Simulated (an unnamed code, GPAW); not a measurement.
# Accuracy in the optics of CdF2 (model structure)

Aim: to see which settings the spectrum of CdF2 (model structure) depends on. The cell was made here by substitution or stacking, whether or not such a phase is known. The cell is first relaxed with the unnamed code.

Main program and level: GPAW 26.7.0; DFT, PBE, plane-wave PAW (GPAW data sets), scalar-relativistic, RPA, optical limit.

### 1. The structure

The cell holds 3 atoms: 1 Cd and 2 F. Its edges and angles: a = 2.954 Å, b = 2.954 Å, c = 28.265 Å, α = 90.0°, β = 90.0°, γ = 60.0°. All Cl replaced by F in a single layer of CdCl2. Vacuum lies along c. The height across the vacuum is the one that the program set for its solve, not the one typed.

### 2. Relaxation

Spectra hang on bond lengths, so the cell is first brought to its minimum.

This step: DFT, PBE, plane-wave PAW, default files, scalar-relativistic, relaxation (unnamed code).

The input, input.yaml:

```yaml
crystal:
  lattice:
    - [2.9538793087, -2.9e-09, 0.0]
    - [1.4769396569, 2.5581345196, 0.0]
    - [0.0, 0.0, 18.91]
  atoms:
    - { symbol: Cd, position: [0.6666666667, 0.6666666667, 0.5] }
    - { symbol: F, position: [0.0, 0.0, 0.55903418] }
    - { symbol: F, position: [0.3333333333, 0.3333333333, 0.44096582] }
  periodic: [true, true, false]
kpoints:
  mp_grid: { grid: [9, 9, 1] }
scf:
  occupations: { method: fermi_dirac, width: 0.05 }
hamiltonian:
  xc: pbe
output:
  forces: true
  stress: true
relax:
  f_tol: 0.02
  max_steps: 50
  cell: {}
```

On the command line:

```console
$ dft run input.yaml --threads 1 --pin off --max-ram 4096MiB --backend cpu --events-out ev --progress --plain --runs-dir out
```

Numbers of over 12 decimals in the logs are rounded to 6 here.

The log of the run:

```text
[...]
F+E_penalty+E_count = -9871.95638345 eV   max|allowed force component| = 5.581e-5 eV/Å   (the final SCF, on the basis selected at the relaxed cell)
  cell:  # Å, volume = 309.0464 Å³
    - [3.553198, -3.5151427519912177e-9, 0]
    - [1.776599, 3.077159, 0]
    - [0, 0, 28.265345]
  atoms:
    - { symbol: Cd, position: [0.666667, 0.666667, 0.334509] }
    - { symbol: F, position: [0, 2.6485985534564658e-18, 0.369685] }
    - { symbol: F, position: [0.333333, 0.333333, 0.299332] }
[key lines of the parts left out:]
SCF converged after 5 iterations
Free energy (F): -9871.956383 eV
Fermi energy:    -6.782397 eV
P = ½ c Tr σ = 0.0001 N/m
```

It took 45 s on 1 thread of Arm Neoverse V2, shared host; peak memory 0.46 GiB.

With the open boundary the program solves in a cell lengthened to 28.3 Å along the normal; volumes below are of that cell.

The steps of the relaxation:

| step | energy less that of the first step (eV) | largest force component (eV/Å) | volume (Å³) |
| --- | --- | --- | --- |
| 1 | 0.0000 | 3.7874 | 213.58 |
| 2 | -1.4066 | 0.9998 | 234.90 |
| 3 | -1.7838 | 0.2458 | 257.24 |
| 4 | -1.8368 | 0.0342 | 273.75 |
| 5 | -1.8397 | 0.0204 | 271.35 |
| 6 | -1.8397 | 0.0073 | 271.44 |
| 7* | -2.0728 | 0.0163 | 271.44 |
| 8 | -2.1662 | 0.0068 | 286.04 |
| 9 | -2.1905 | 0.0168 | 306.26 |
| 10 | -2.1934 | 0.0024 | 304.35 |
| 11* | -2.2354 | 0.0050 | 304.35 |
| 12 | -2.2357 | 0.0084 | 307.51 |
| 13 | -2.2352 | 0.0072 | 308.77 |
| 14* | -2.2379 | 0.0075 | 308.77 |
| 15 | -2.2378 | 0.0001 | 309.05 |
| 16* | -2.2379 | 0.0001 | 309.05 |

Relaxation steps marked * repeat the geometry before them on a plane-wave basis chosen anew for their cell, so energy and pressure can jump there.

Forces are held to the 12 operations that the run works with; a distortion that breaks them can't arise in this run.

| cell as run | before | after | change |
| --- | --- | --- | --- |
| a (Å) | 2.954 | 3.553 | +20.3 % |
| b (Å) | 2.954 | 3.553 | +20.3 % |

The atoms that moved most (Å, along periodic axes as changes of fractional coordinates times the final cell, across vacuum about the mean position):

| atom | dx | dy | dz | length |
| --- | --- | --- | --- | --- |
| F2 | 0.000 | 0.000 | -0.122 | 0.122 |
| F3 | 0.000 | 0.000 | 0.122 | 0.122 |

The relaxed structure:

```
Cd F
1.0
     3.55320    0.00000    0.00000
     1.77660    3.07716    0.00000
     0.00000    0.00000   28.26535
Cd F
1 2
Direct
  0.66667 0.66667 0.33451
  0.00000 0.00000 0.36969
  0.33333 0.33333 0.29933
```

The relaxation ends with a largest force component of 5.6e-5 eV/Å.

### 3. Ground state

The self-consistent density comes first; it also tells whether there is a gap, which decides the occupations and the need for a Drude term.

This step: DFT, PBE, plane-wave PAW (GPAW data sets), scalar-relativistic, ground state (GPAW 26.7.0).

The cell differs from the one that the last finished run ended in (c 28.265 → 18.910 Å).

The input, gs.py:

```python
from ase import Atoms
from ase.dft.bandgap import bandgap
from gpaw import GPAW, PW, FermiDirac

atoms = Atoms(['Cd', 'F', 'F'],
              cell=[[3.553197547471, -0.000000003511, 0.000000000000],
                    [1.776598776776, 3.077159339019, 0.000000000000],
                    [0.000000000000, 0.000000000000, 18.910000000000]],
              scaled_positions=[[0.666666666667, 0.666666666667, 0.500000000000],
                                [1.000000000000, 0.000000000000, 0.552579603500],
                                [0.333333333333, 0.333333333333, 0.447420396500]],
              pbc=[True, True, False])
atoms.calc = GPAW(mode=PW(500), xc='PBE', kpts={'size': (7, 7, 1), 'gamma': True},
                  occupations=FermiDirac(0.05), maxiter=150, txt='gs.txt')
print('energy (eV)', atoms.get_potential_energy())
print('Fermi level (eV)', atoms.calc.get_fermi_level())
print('valence electrons', atoms.calc.get_number_of_electrons())
print('gap (eV)', bandgap(atoms.calc, output=None)[0])
print('direct gap (eV)', bandgap(atoms.calc, direct=True, output=None)[0])
atoms.calc.write('gs.gpw')
```

On the command line:

```console
$ OMP_NUM_THREADS=1 python gs.py
```

The log of the run:

```text
__  _  _
 | _ |_)|_||  |
 |__||  | ||/\| - 26.7.0

Versions:
  Python: 3.12.14
  ASE:    3.29.0
  Numpy:  2.5.5
  Scipy:  1.18.1
  Libxc:  7.0.0

Input parameters:
  mode=PW(ecut=500.0),
  kpts=MonkhorstPack(size=(7, 7, 1), gamma=True),
  maxiter=150,
  occupations=Occupations(name='fermi-dirac', width=0.05, fixmagmom=False),
  xc=XC(name='PBE')

Diagonalizing LCAO Hamiltonian
Converting LCAO to pw mode

[...]
|          6 |       -11.168 |     2.000 |
[...]
|         15 |         1.746 |     0.000 |
|         16 |         2.356 |     0.000 |

Gap: 3.824 eV
Transition (v -> c):
  (s=0, k=0, n=12, [0.00, 0.00, 0.00]) -> (s=0, k=0, n=13, [0.00, 0.00, 0.00])
No difference between direct/indirect transitions
vacuum-level: 1.999  # V

--- standard output ---
energy (eV) -10.590135
Fermi level (eV) -5.258116
valence electrons 26.0
gap (eV) 3.824448
direct gap (eV) 3.824448
[key lines of the parts left out:]
Converged in 9 steps
Free energy:     -10.590135
dipole moment: (-13.650323, -7.881017, -0.000027)  # |e|*Ang
```

Read-outs, printed or worked out from the files:

```
energy                 : -10.59 eV
Fermi energy           : -5.258 eV
gap on the k-mesh      : 3.824 eV
direct gap on the mesh : 3.824 eV
electrons              : 26
```

There is a gap, 3.82 eV on this mesh (points off the mesh can give less), so no carriers' term is needed.

### 4. Bands for the response

The response needs many more empty bands than the density does.

This step: DFT, PBE, plane-wave PAW (GPAW data sets), scalar-relativistic, bands at fixed density (GPAW 26.7.0).

The input, nscf.py:

```python
from ase.dft.bandgap import bandgap
from gpaw import GPAW, FermiDirac

calc = GPAW('gs.gpw').fixed_density(kpts={'size': (24, 24, 1), 'gamma': True}, nbands=55, convergence={'bands': 49},
                                    occupations=FermiDirac(0.001), txt='nscf.txt')
print('gap (eV)', bandgap(calc, output=None)[0])
print('direct gap (eV)', bandgap(calc, direct=True, output=None)[0])
print('top band over the Fermi level (eV)', min(calc.get_eigenvalues(kpt=k)[48] for k in range(len(calc.get_ibz_k_points()))) - calc.get_fermi_level())
calc.write('full.gpw', mode='all')
```

On the command line:

```console
$ OMP_NUM_THREADS=1 python nscf.py
```

The log of the run:

```text
Diagonalizing LCAO Hamiltonian
Converting LCAO to pw mode
convergence criteria:
- Maximum integral of absolute [eigenst]ate change: 4e-08 eV^2 / valence electron
maximum number of iterations: 150

SCF iterations
|iter     |      energy | eigst |  dens |
|iter:   1||             | +3.53 |       |
|iter:   2||             | +2.13 |       |
|iter:   3||             | +1.13 |       |
[...]
|iter:  13||             | -6.53 |       |
|iter:  14||             | -7.05 |       |
|iter:  15||             | -7.59c|       |
SCF steps: 15
  __  _  _
 | _ |_)|_||  |
 |__||  | ||/\| - 26.7.0

Versions:
  Python: 3.12.14
  ASE:    3.29.0
  Numpy:  2.5.5
  Scipy:  1.18.1
  Libxc:  7.0.0

Input parameters:
  mode=PW(ecut=500.0),
  convergence={'bands': 49},
  gpts=array([20, 20, 98]),
  kpts=MonkhorstPack(size=(24, 24, 1), gamma=True),
  maxiter=150,
  nbands=55,
  occupations=Occupations(name='fermi-dirac', width=0.001, fixmagmom=False),
  parallel={},
  xc=XC(name='PBE')

--- standard output ---
gap (eV) 3.824448
direct gap (eV) 3.824448
top band over the Fermi level (eV) 21.959910
```

### 5. Dielectric function, RPA

Local fields let the induced charge screen the field inside the cell, which as a rule lowers ε, most along directions where the density is uneven.

This step: DFT, PBE, plane-wave PAW (GPAW data sets), scalar-relativistic, RPA, optical limit (GPAW 26.7.0).

The input, df.py:

```python
from gpaw.response.df import DielectricFunction

df = DielectricFunction('full.gpw', frequencies={'type': 'nonlinear', 'domega0': 0.03, 'omega2': 8},
                        ecut=50,
                        eta=0.2,
                        nbands=49,
                        truncation='2D',
                        txt='df.txt')
for direction in ['x', 'z']:
    df.get_polarizability(xc='RPA', direction=direction, filename=f'df_{direction}.csv')
```

On the command line:

```console
$ OMP_NUM_THREADS=1 python df.py
```

The log of the run:

```text
Using integrator: PointIntegrator
NonLinearFrequencyDescriptor(from 0.000 to 46.201 eV, 455 points)
Nonperiodic BCs:  [False False  True]
Using integrator: PointIntegrator
NonLinearFrequencyDescriptor(from 0.000 to 46.201 eV, 455 points)
Nonperiodic BCs:  [False False  True]

Calculating chi0 body with:
    Ground state adapter containing:
    Number of spins: 1
    Number of kpoints: 576
    Number of irreducible kpoints: 61
    Number of completely occupied states: 13
    Number of partially occupied states: 13

    Linear response parametrization:
    q_c: [0.0, 0.0, 0.0]
[...]
Calculating chi0 optical extensions with:
    Ground state adapter containing:
    Number of spins: 1
    Number of kpoints: 576
    Number of irreducible kpoints: 61
    Number of completely occupied states: 13
    Number of partially occupied states: 13

    Linear response parametrization:
    Number of frequency points: 455
    Planewave cutoff: 50.0
    Number of bands: 49
    Number of planewaves: 165
    Broadening (eta): 0.2
Integrating chi0 head and wings.

Symmetries of q_c:
    Direct symmetries (Uq -> q): 6
    Indirect symmetries (TUq -> q): 6
In total 12 allowed symmetries.

61 groups of equivalent kpoints. 89.409722% reduction.

Integral kind: spectral function wings
```

Numbers from this step:

- static polarisability along x: 0.4950 Å
- strongest absorbance peak: 9.444 eV
- peak absorbance: 5.676 %

Values under the direct gap are tails of Lorentzian lines. Absorbance of the free sheet, E ∥ x against photon energy; read off at these points:

| photon energy (eV) | absorbance of the free sheet, E ∥ x (%) |
| --- | --- |
| 0.50 | 4.8e-4 |
| 1.00 | 0.00200 |
| 1.50 | 0.00481 |
| 2.00 | 0.00945 |
| 2.50 | 0.0171 |
| 3.00 | 0.0303 |
| 3.50 | 0.0578 |
| 4.00 | 0.152 |
| 4.50 | 0.381 |
| 5.00 | 1.31 |
| 5.50 | 2.03 |
| 6.00 | 2.02 |
| 6.50 | 1.94 |
| 7.00 | 1.97 |
| 7.50 | 2.44 |
| 8.00 | 2.46 |
| 8.50 | 2.74 |
| 9.00 | 3.77 |
| 9.42 | 5.66 |
| 9.50 | 5.59 |
| 10.00 | 3.05 |
| 10.50 | 2.49 |
| 11.00 | 2.37 |
| 11.50 | 2.93 |
| 12.00 | 3.58 |
| 12.18 | 3.63 |
| 12.50 | 3.27 |
| 13.00 | 3.50 |
| 13.17 | 3.68 |
| 13.50 | 3.23 |
| 14.00 | 3.40 |
| 14.50 | 3.95 |
| 15.00 | 5.45 |
| 15.50 | 4.44 |
| 16.00 | 3.86 |
| 16.50 | 3.26 |
| 17.00 | 2.91 |
| 17.50 | 2.80 |
| 18.00 | 2.83 |
| 18.50 | 2.69 |
| 19.00 | 2.70 |
| 19.50 | 3.17 |
| 20.00 | 2.80 |
| 20.50 | 2.82 |
| 21.00 | 3.09 |
| 21.50 | 2.83 |

The most distinct maxima of the absorbance of the free sheet, E ∥ x lie at 9.42 and 14.96 eV, the highest at 9.42 eV. 

### 6. Local-field cutoff, 20 eV

The size of the dielectric matrix is changed.

The input, df.py:

```python
from gpaw.response.df import DielectricFunction

df = DielectricFunction('full.gpw', frequencies={'type': 'nonlinear', 'domega0': 0.03, 'omega2': 8},
                        ecut=20,
                        eta=0.2,
                        nbands=49,
                        truncation='2D',
                        txt='df.txt')
for direction in ['z']:
    df.get_polarizability(xc='RPA', direction=direction, filename=f'df_{direction}.csv')
```

On the command line:

```console
$ OMP_NUM_THREADS=1 python df.py
```

The log of the run:

```text
Using integrator: PointIntegrator
NonLinearFrequencyDescriptor(from 0.000 to 46.201 eV, 455 points)
Nonperiodic BCs:  [False False  True]
Using integrator: PointIntegrator
NonLinearFrequencyDescriptor(from 0.000 to 46.201 eV, 455 points)
Nonperiodic BCs:  [False False  True]

Calculating chi0 body with:
    Ground state adapter containing:
    Number of spins: 1
    Number of kpoints: 576
    Number of irreducible kpoints: 61
    Number of completely occupied states: 13
    Number of partially occupied states: 13

    Linear response parametrization:
    q_c: [0.0, 0.0, 0.0]
[...]
Calculating chi0 optical extensions with:
    Ground state adapter containing:
    Number of spins: 1
    Number of kpoints: 576
    Number of irreducible kpoints: 61
    Number of completely occupied states: 13
    Number of partially occupied states: 13

    Linear response parametrization:
    Number of frequency points: 455
    Planewave cutoff: 20.0
    Number of bands: 49
    Number of planewaves: 55
    Broadening (eta): 0.2
Integrating chi0 head and wings.

Symmetries of q_c:
    Direct symmetries (Uq -> q): 6
    Indirect symmetries (TUq -> q): 6
In total 12 allowed symmetries.

61 groups of equivalent kpoints. 89.409722% reduction.

Integral kind: spectral function wings
```

The local-field cutoff is low, so local fields may not be converged.

The runs together. Im polarisability per area against photon energy; read off at these points:

| photon energy (eV) | base run (Å) | local-field cutoff, 20 eV (Å) |
| --- | --- | --- |
| 0.00 | 0 | 0 |
| 0.50 | 1.7e-4 | 1.7e-4 |
| 1.00 | 3.5e-4 | 3.4e-4 |
| 1.50 | 5.4e-4 | 5.4e-4 |
| 2.00 | 7.7e-4 | 7.7e-4 |
| 2.50 | 0.00106 | 0.00105 |
| 3.00 | 0.00147 | 0.00145 |
| 3.50 | 0.00212 | 0.00209 |
| 4.00 | 0.00349 | 0.00344 |
| 4.50 | 0.00903 | 0.00892 |
| 5.00 | 0.0285 | 0.0281 |
| 5.50 | 0.0378 | 0.0370 |
| 6.00 | 0.0407 | 0.0395 |
| 6.50 | 0.0426 | 0.0411 |
| 7.00 | 0.0424 | 0.0408 |
| 7.50 | 0.0386 | 0.0373 |
| 8.00 | 0.0299 | 0.0294 |
| 8.50 | 0.0324 | 0.0319 |
| 9.00 | 0.0334 | 0.0327 |
| 9.50 | 0.0467 | 0.0459 |
| 10.00 | 0.0781 | 0.0757 |
| 10.50 | 0.0860 | 0.0841 |
| 10.88 | 0.104 | 0.102 |
| 11.00 | 0.0989 | 0.0969 |
| 11.50 | 0.0641 | 0.0632 |
| 12.00 | 0.0705 | 0.0701 |
| 12.50 | 0.0948 | 0.0936 |
| 13.00 | 0.0938 | 0.0955 |
| 13.50 | 0.0952 | 0.0971 |
| 14.00 | 0.103 | 0.104 |
| 14.50 | 0.0890 | 0.0896 |
| 15.00 | 0.103 | 0.102 |
| 15.50 | 0.153 | 0.150 |
| 16.00 | 0.174 | 0.175 |
| 16.50 | 0.170 | 0.175 |
| 17.00 | 0.182 | 0.193 |
| 17.50 | 0.216 | 0.226 |
| 17.72 | 0.228 | 0.234 |
| 18.00 | 0.219 | 0.223 |
| 18.50 | 0.212 | 0.214 |
| 19.00 | 0.194 | 0.200 |
| 19.50 | 0.190 | 0.196 |
| 20.00 | 0.244 | 0.255 |
| 20.50 | 0.252 | 0.265 |
| 21.00 | 0.257 | 0.275 |
| 21.50 | 0.300 | 0.323 |

### 7. Another setting tried

In this try the input is made faulty on purpose, to show what that does.

The input, df.py:

```python
from gpaw.response.df import DielectricFunction

df = DielectricFunction('full.gpw', frequencies={'type': 'nonlinear', 'domega0': 0.03, 'omega2': 8},
                        ecut=50,
                        eta=0.2,
                        nbands=49,
                        txt='df.txt')
for direction in ['z']:
    df.get_dielectric_function(xc='RPA', direction=direction, filename=f'df_{direction}.csv')
```

On the command line:

```console
$ OMP_NUM_THREADS=1 python df.py
```

The log of the run:

```text
Using integrator: PointIntegrator
NonLinearFrequencyDescriptor(from 0.000 to 46.201 eV, 455 points)
Nonperiodic BCs:  [False False  True]
Using integrator: PointIntegrator
NonLinearFrequencyDescriptor(from 0.000 to 46.201 eV, 455 points)
Nonperiodic BCs:  [False False  True]

Calculating chi0 body with:
    Ground state adapter containing:
    Number of spins: 1
    Number of kpoints: 576
    Number of irreducible kpoints: 61
    Number of completely occupied states: 13
    Number of partially occupied states: 13

    Linear response parametrization:
    q_c: [0.0, 0.0, 0.0]
    Number of frequency points: 455
    Planewave cutoff: 50.0
    Number of bands: 49
    Number of planewaves: 165
    Broadening (eta): 0.2

Integrating chi0 body.

Symmetries of q_c:
    Direct symmetries (Uq -> q): 6
    Indirect symmetries (TUq -> q): 6
In total 12 allowed symmetries.

61 groups of equivalent kpoints. 89.409722% reduction.

Integral kind: spectral function

Calculating chi0 optical extensions with:
    Ground state adapter containing:
    Number of spins: 1
    Number of kpoints: 576
    Number of irreducible kpoints: 61
    Number of completely occupied states: 13
    Number of partially occupied states: 13

    Linear response parametrization:
    Number of frequency points: 455
    Planewave cutoff: 50.0
    Number of bands: 49
    Number of planewaves: 165
    Broadening (eta): 0.2
Integrating chi0 head and wings.

Symmetries of q_c:
    Direct symmetries (Uq -> q): 6
    Indirect symmetries (TUq -> q): 6
In total 12 allowed symmetries.

61 groups of equivalent kpoints. 89.409722% reduction.

Integral kind: spectral function wings
```

The run finished. A setting was moved off its sound value on purpose, so it serves as a test and not as the result.

The fault put into the input: no Coulomb truncation for a sheet.

The cure is to go back to the base run's input.

[end of part 1 of 2]

[Machine, clock and banner lines and Python warnings are left out of the logs.]

[Logs are printed without paths, hosts, clocks, repeated set-up lines and the standing remarks that a program may print on its own settings, such as how far it seeks lower states.]

[Hosts, paths, dates, database ids (printed as entryN), source tags and the programs' standing remarks are cut or masked in the printed files.]
